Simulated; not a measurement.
# The substitutional impurity Mo_B in BP (F-43m) at charge −1, part 2 of 2

Wanted: the geometry of Mo_B at charge −1 in BP (F-43m), and the states that it brings. We take a cell of 54 host atoms with 1 B taken out and 1 Mo put in.

Plane-wave PAW DFT, r2SCAN; relaxation and single points of a defect supercell at fixed charge in a uniform background.

So far: The starting structure; Geometry, r2SCAN.

## Step 3: Single point

Level of this step: plane-wave PAW DFT, r2SCAN; single point of a charged defect supercell on the structure relaxed with r2SCAN; PAW set soft_1.

This run also reports how far each state near the gap is spread.

Contents of qm1.point/input.yaml:

```yaml
crystal:
  checkpoint: "../qm1.relax.run"
  host: checkpoint
total_charge: -1
basis:
  ecutwfc: 500
  xc_grid: 2
hamiltonian:
  xc: r2scan
  pseudopotentials: { kind: paw, paw: { folder: soft_1 } }
kpoints:
  mp_grid: { grid: [2, 2, 2], shift: [0.5, 0.5, 0.5] }
scf:
  occupations: { method: fixed }
  max_iter: 100
output:
  forces: true
  eigenvalues: true
  charged_corrections:
    epsilon: 9.31
    static_epsilon: 9.42
    defect_position: [0.666667, 0.333333, 0.666667]
  eigenstates: { localisation: true }
  populations: true
  band_densities: [{ bands: [v1, v1] }, { bands: [c1, c1] }]
  write_density: true
  write_potential: true
  volumetric_format: npy
checkpoint:
  read: "../qm1.relax.run"
  write: "../qm1.point.run"
  compress: false
  write_wavefunctions: false
  write_every: 100000
```

The run is started by

```console
$ dft run input.yaml --threads 4 --pin off --max-ram 7536MiB --backend cpu --events-out ev --progress --plain --runs-dir out
```

Numbers of over 12 decimals in the logs are rounded to 6 here.

The log of the run:

```text
[...]
crystal.checkpoint: the structure is that of <dir>, a `relax` run, at its step 5: its result, under r2scan at a charge of -1 e; 54 atoms read, 0 with a starting moment; crystal.structure_sha256 for this input is
[...]
Crystal: 54 atoms, lattice volume = 630.129 Å³
Basis set: ecut = 500 eV, 16049 PW (Γ), exchange–correlation on 144×144×144 points (8 copies of the dense FFT grid, shifted against one another)
Bands: 168, of which v1, the nominal top of the filled ones, is band 114 counted from 1 (113 counted from 0)
Symmetry: 1 space group operations
[...]
k-points: 4 of 8 (time reversal used)
[...]
SCF iter   1: F=—  HF=-29545.795928 eV  |F-HF|=—  |Δ(HF+E_count)|=         —  Δρ=1.97e-6  dr2=2.09e-8  dr2_τ=1.01e-9  ethr=2.90e-11  ⟨swp⟩=3.0  Hψ=1587  notcnv=0
[...]
SCF iter   2: F=-29545.795928 eV  HF=-29545.795928 eV  |F-HF|=4.52e-9  |Δ(HF+E_count)|=   7.95e-9  Δρ=1.26e-6  dr2=8.52e-9  dr2_τ=3.70e-10  ethr=9.17e-12  ⟨swp⟩=10.0  Hψ=3277  notcnv=0
SCF 1 converged in 2 iterations: F = -29545.795928 eV  dr2 = 8.52e-9
[...]
SCF converged after 2 iterations
Free energy (F): -29545.795928 eV
[...]
Internal energy: -29545.795928 eV  (E = F + TS)
E sigma→0 (E₀):  -29545.795928 eV
Fermi energy:    10.670905 eV
[...]
--- Forces (eV/Å), atoms counted from 1 ---
  atom   1  B      0.00067806    -0.00046270    -0.00086011
  atom   2  P     -0.00014970    -0.00490525    -0.00105689
  [... 19 atoms left out ...]
  atom  22  P     -0.00461293    -0.00656615    -0.00991657
  [... 1 atom left out ...]
  atom  24  P      0.00084137     0.00304324     0.00303950
  atom  25  B     -0.00057974    -0.00037015     0.00012480
  [... 2 atoms left out ...]
  atom  28  P     -0.00094053    -0.00131773    -0.00579308
  atom  29  B      0.00195439    -0.00094901     0.00160448
  [... 5 atoms left out ...]
  atom  35  B      0.00210750    -0.00100445     0.00874377
  [... 4 atoms left out ...]
  atom  40  P     -0.00369078    -0.00014148     0.00568077
  [... 2 atoms left out ...]
  atom  43  B      0.00120272     0.00030784    -0.00184192
  [... 3 atoms left out ...]
  atom  47  Mo    -0.00103179    -0.00310282    -0.00257822
  [... 5 atoms left out ...]
  atom  53  B      0.00206024    -0.00068491     0.00080877
  [... 1 atom left out ...]
  max |Σ_I F_I| component: 2.17e-3 eV/Å
--- Charged-cell corrections in eV (Makov–Payne, q = -1.000 e, ε = 9.310 of the electrons, 9.420 with the ions) ---
[...]
E_corr1          = +0.260537  (monopole, q²α_M/2εL)
  F Makov-Payne    = n/a  (the rows are of the electrons' constant alone; dft place-levels tells what screens the charge)
[...]
--- Band table (eV) ---
[...]
[... further k-points left out ...]
--- Löwdin populations: 54 sites ---
  site symbol       q [e]
     0      B      3.6446
     1      P      4.2729
  [... 19 atoms left out ...]
    21      P      4.4063
  [... 1 atom left out ...]
    23      P      4.4173
    24      B      3.6829
  [... 2 atoms left out ...]
    27      P      4.4174
    28      B      3.6834
  [... 5 atoms left out ...]
    34      B      3.6828
  [... 4 atoms left out ...]
    39      P      4.4172
  [... 2 atoms left out ...]
    42      B      3.6827
  [... 3 atoms left out ...]
    46     Mo     14.2303
  [... 5 atoms left out ...]
    52      B      3.6828
  [... 1 atom left out ...]
  spilling = 0.008743 (of n_electrons = 228.000000)
--- Band densities, each state counted as filled ---
  window                                       electrons  max residual (eV)  cut levels
  bands: [v1, v1]                               2.000000             2.1e-9           1
  bands: [c1, c1]                               2.000000             3.1e-5           0
```

Run time: 30 s. Hardware: 4 threads of Arm Neoverse V1, shared host; peak memory 2.7 GiB; 2 min of CPU time.

States next to the filling edge at the first k-point, on the run's own zero (eigenstates.tsv). The participation number counts the atoms that a state is spread over, of 54; bands count from 0.

```
spin  band  energy (eV)  occupation  participation  largest share on  share
both   108        8.512        2.00           27.6              Mo47   0.12
both   109        8.656        2.00           25.5              Mo47   0.13
both   110        9.210        2.00           49.0              Mo47   0.05
both   111        9.210        2.00           49.0              Mo47   0.05
both   112       10.205        2.00            3.9              Mo47   0.49
both   113       10.205        2.00            3.9              Mo47   0.49
both   114       11.461        0.00           49.8               P22   0.04
both   115       11.558        0.00           49.5               B21   0.03
both   116       11.559        0.00           49.5               B21   0.03
both   117       11.768        0.00           44.9               P30   0.03
both   118       11.768        0.00           44.9               P42   0.03
```

Under r2SCAN at the first k-point of a 2×2×2 shifted mesh, the highest filled state is spread over 4 of 54 atoms, and the lowest empty one, 1.26 eV above it, is spread over 50 of 54 atoms.

Löwdin populations of the atoms near the centre, and their excess over far atoms of the same element, which can also hold differences between inequivalent host sites (the log counts sites from 0):

```
atom  distance from the centre (Å)  electrons  excess
Mo47                          0.02     14.230       -
 P28                          2.19      4.417   0.123
 P24                          2.19      4.417   0.123
 P40                          2.19      4.417   0.123
 P22                          2.20      4.406   0.112
 B53                          3.24      3.683   0.037
 B43                          3.24      3.683   0.037
 B35                          3.24      3.683   0.037
```

Smooth density of the highest filled band in the ac plane at fractional y = 0.333, through the centre, with atoms of B and Mo within 0.45 Å of it.

Ten steps, logarithmic in the rise over the least value, from '0' (0.00 Å⁻³) to '9' (0.24 Å⁻³), each cell a mean:
```
000000001355421244410000000
000000001244321123331000000
000000000112112321111000000
000000000000023443100000000
000000000000234665431000000
000000000100235787653200100
111111111221135799975310221
222111222342124689997521234
322122222354224689998642134
421112211244323567898653224
221011111123212445667654212
110000000001111223444432111
210000000000011221122220133
320000000000002343211110244
420000000000001245420000245
311000000000000123321000134
232211000000000112210000011
133221000000001112210000000
012211000000001122110000000
000001111000000122110000000
000001222000000111110000000
000001232100001112110000000
000001233121101222210000000
000000122344211343210000000
```
Columns run along a (9.6 Å), rows up along c (9.6 Å). Atoms in or near the plane, at fractional coordinates: B at (0.00, 0.00), B at (0.01, 0.33), B at (0.00, 0.67), B at (0.33, 0.00), B at (0.33, 0.33), B at (0.33, 0.67), B at (0.67, 0.00), B at (0.67, 0.33), Mo at (0.67, 0.67).

Smooth density of the lowest empty band in the ac plane at fractional y = 0.333, through the centre, with atoms of B and Mo within 0.45 Å of it.

Ten steps, logarithmic in the rise over the least value, from '_' (0.03 × 1e-2 Å⁻³) to '@' (4.85 × 1e-2 Å⁻³), each cell a mean:
```
----------====--::--====----------====++++++==--------
::::::::--====::..::====----::....::--------====------
::....::--====..__::--========--::::::----------------
--::..::--====..__::--==++++++======------======--====
==----::--====--::::--==++**++==++**++==========--====
++++==----========--====++****++##@@##++======----==++
****==----==++++++======++**######@@@@##++====------++
++++==----====++++==++====**##%%%%@@@@@@%%**==--::--==
++++==::--======--==++==--==**####%%@@@@@@##++--..::==
++++==--====++==----++++--::==****##%%####**++==::..--
========++++++==--::==++++==::==**##%%%%**++====--..--
==------==++**++------==++++==::==++**####**++++==::--
==--------==++++==------==++++==::--++++****++++==----
====--::::--==========----====++++======++++++========
++++==::..::--==++++++==------==++++++================
==++==--::::--======++++==--::--==========--::::::::--
--====--------========++====--------==++==--..____..::
====----==================++++======++++++==--::::----
----::--==++++==--------==++**++++====================
--::::::--++++==--::::::--++++++========----==========
--::::..::--------::::::::--====--::----------::::----
----::....::::----==----------==----======--::....::--
====--::::::--====++++====----==++++++++++==::..::----
======------====--==++++========++++++****++--::::----
```
Columns run along a (9.6 Å), rows up along c (9.6 Å). Atoms in or near the plane, at fractional coordinates: B at (0.00, 0.00), B at (0.01, 0.33), B at (0.00, 0.67), B at (0.33, 0.00), B at (0.33, 0.33), B at (0.33, 0.67), B at (0.67, 0.00), B at (0.67, 0.33), Mo at (0.67, 0.67).

Valence density in the ac plane at fractional y = 0.333, through the centre, with atoms of B and Mo within 0.45 Å of it. It is the smooth field of the valence electrons, not physical close to the nuclei.

Values in e/Å³, 13 rows by 16 columns, each cell a mean:
```
0.6 0.7 0.6 0.6 0.7 0.6 0.7 0.6 0.5 0.6 0.7 0.6 0.7 0.6 0.6 0.7
0.3 0.3 0.5 0.6 0.6 0.4 0.3 0.3 0.5 0.6 0.4 0.3 0.3 0.5 0.6 0.6
0.3 0.1 0.1 0.4 0.7 0.4 0.1 0.1 0.3 0.8 0.7 0.2 0.1 0.2 0.5 0.6
0.5 0.3 0.2 0.3 0.6 0.6 0.3 0.1 0.3 2.4 4.5 2.1 0.3 0.1 0.4 0.7
0.6 0.7 0.5 0.5 0.7 0.6 0.7 0.5 0.4 1.5 5.4 5.4 1.3 0.4 0.5 0.7
0.5 0.5 0.6 0.6 0.6 0.5 0.5 0.6 0.6 0.7 1.0 1.7 0.9 0.6 0.6 0.6
0.3 0.1 0.2 0.5 0.6 0.4 0.1 0.2 0.4 0.6 0.4 0.2 0.1 0.3 0.5 0.6
0.5 0.2 0.1 0.3 0.7 0.6 0.2 0.1 0.2 0.6 0.6 0.3 0.1 0.1 0.4 0.7
0.6 0.6 0.3 0.4 0.6 0.6 0.6 0.4 0.3 0.6 0.6 0.6 0.4 0.3 0.4 0.7
0.6 0.6 0.7 0.6 0.7 0.6 0.6 0.6 0.6 0.7 0.7 0.6 0.6 0.6 0.6 0.7
0.3 0.2 0.3 0.6 0.6 0.4 0.2 0.3 0.5 0.6 0.5 0.2 0.2 0.4 0.6 0.5
0.3 0.1 0.1 0.4 0.7 0.5 0.2 0.1 0.2 0.6 0.6 0.2 0.1 0.1 0.5 0.7
0.5 0.4 0.2 0.3 0.6 0.6 0.5 0.3 0.3 0.6 0.6 0.5 0.3 0.2 0.4 0.6
```
Columns run along a (9.6 Å), rows up along c (9.6 Å). Atoms in or near the plane, at fractional coordinates: B at (0.00, 0.00), B at (0.01, 0.33), B at (0.00, 0.67), B at (0.33, 0.00), B at (0.33, 0.33), B at (0.33, 0.67), B at (0.67, 0.00), B at (0.67, 0.33), Mo at (0.67, 0.67).

From the caveats of place-levels on the r2SCAN run of this state at a 2×2×2 shifted mesh, each cut to its opening words:

- charge −1: its alignment with the host at atomic sites is doubtful: the mean over the far sites moves by +0.1128 eV from their farther parts to their nearer, more than [...]

## Step 4: Summary of results

```yaml
charge: −1
total_moment: none, the run has no spin polarisation
energy_gained_in_the_first_finished_relaxation_of_this_state_as_set_up: 5.79 eV, from the randomly displaced start
largest_displacement_from_the_ideal_sites: 0.24 Å
neighbours_of_mo47: P 2.19, P 2.19, P 2.19, P 2.19, B 3.24, B 3.24, B 3.24, B 3.25, B 3.25, B 3.25, B 3.25, B 3.25, B 3.25, B 3.26 Å
correction_by_place_levels_image_charge_and_alignment_r2scan: -0.15 eV
move_of_mo47_off_its_site: 0.01 Å
highest_filled_state_at_the_first_k_point: spread over 4 of 54 atoms
lowest_empty_state_at_the_first_k_point: 1.26 eV above it, spread over 50 of 54 atoms
```

What this shows: At charge −1 the cell relaxes by 5.79 eV from its start (a figure that depends in part on that start) in its first finished relaxation; after the last one (r2SCAN) atoms stand up to 0.24 Å from the ideal sites; at the first k-point the highest filled state is spread over 4 of 54 atoms and the lowest empty one lies 1.26 eV above it. place-levels (r2SCAN) holds charge −1 at 0 μB (lowest), 2 μB (0.63 eV over the lowest) and 4 μB (1.31 eV over the lowest), and puts (0/−1) at 1.23 eV above the valence top, with a gap of 1.41 eV. The energy fell by 5.792 eV from the randomly displaced start; against the sites as typed, P22 ends farthest off, by 0.24 Å, once the mean shift is taken out. Against a neutral run at the same places, place-levels reads the difference in charge as narrow (1.04 Å where it is widest against the cell, wide from 1.36 Å); the carrier so read can be that of either run. Keep in mind: r2SCAN makes the gap too small and tends to spread out bound carriers.

[Logs are printed without paths, hosts, clocks, repeated set-up lines and the standing remarks that a program may print on its own settings, such as how far it seeks lower states.]

[Hosts, paths, dates, database ids (printed as entryN), source tags and the programs' standing remarks are cut or masked in the printed files.]

[A defect's name tells the site on which it was built; relaxed atoms can leave that site.]

[For some hosts the program warned that the k-mesh of the response run may be too coarse for force constants and the static dielectric constant; such warnings are not shown here.]
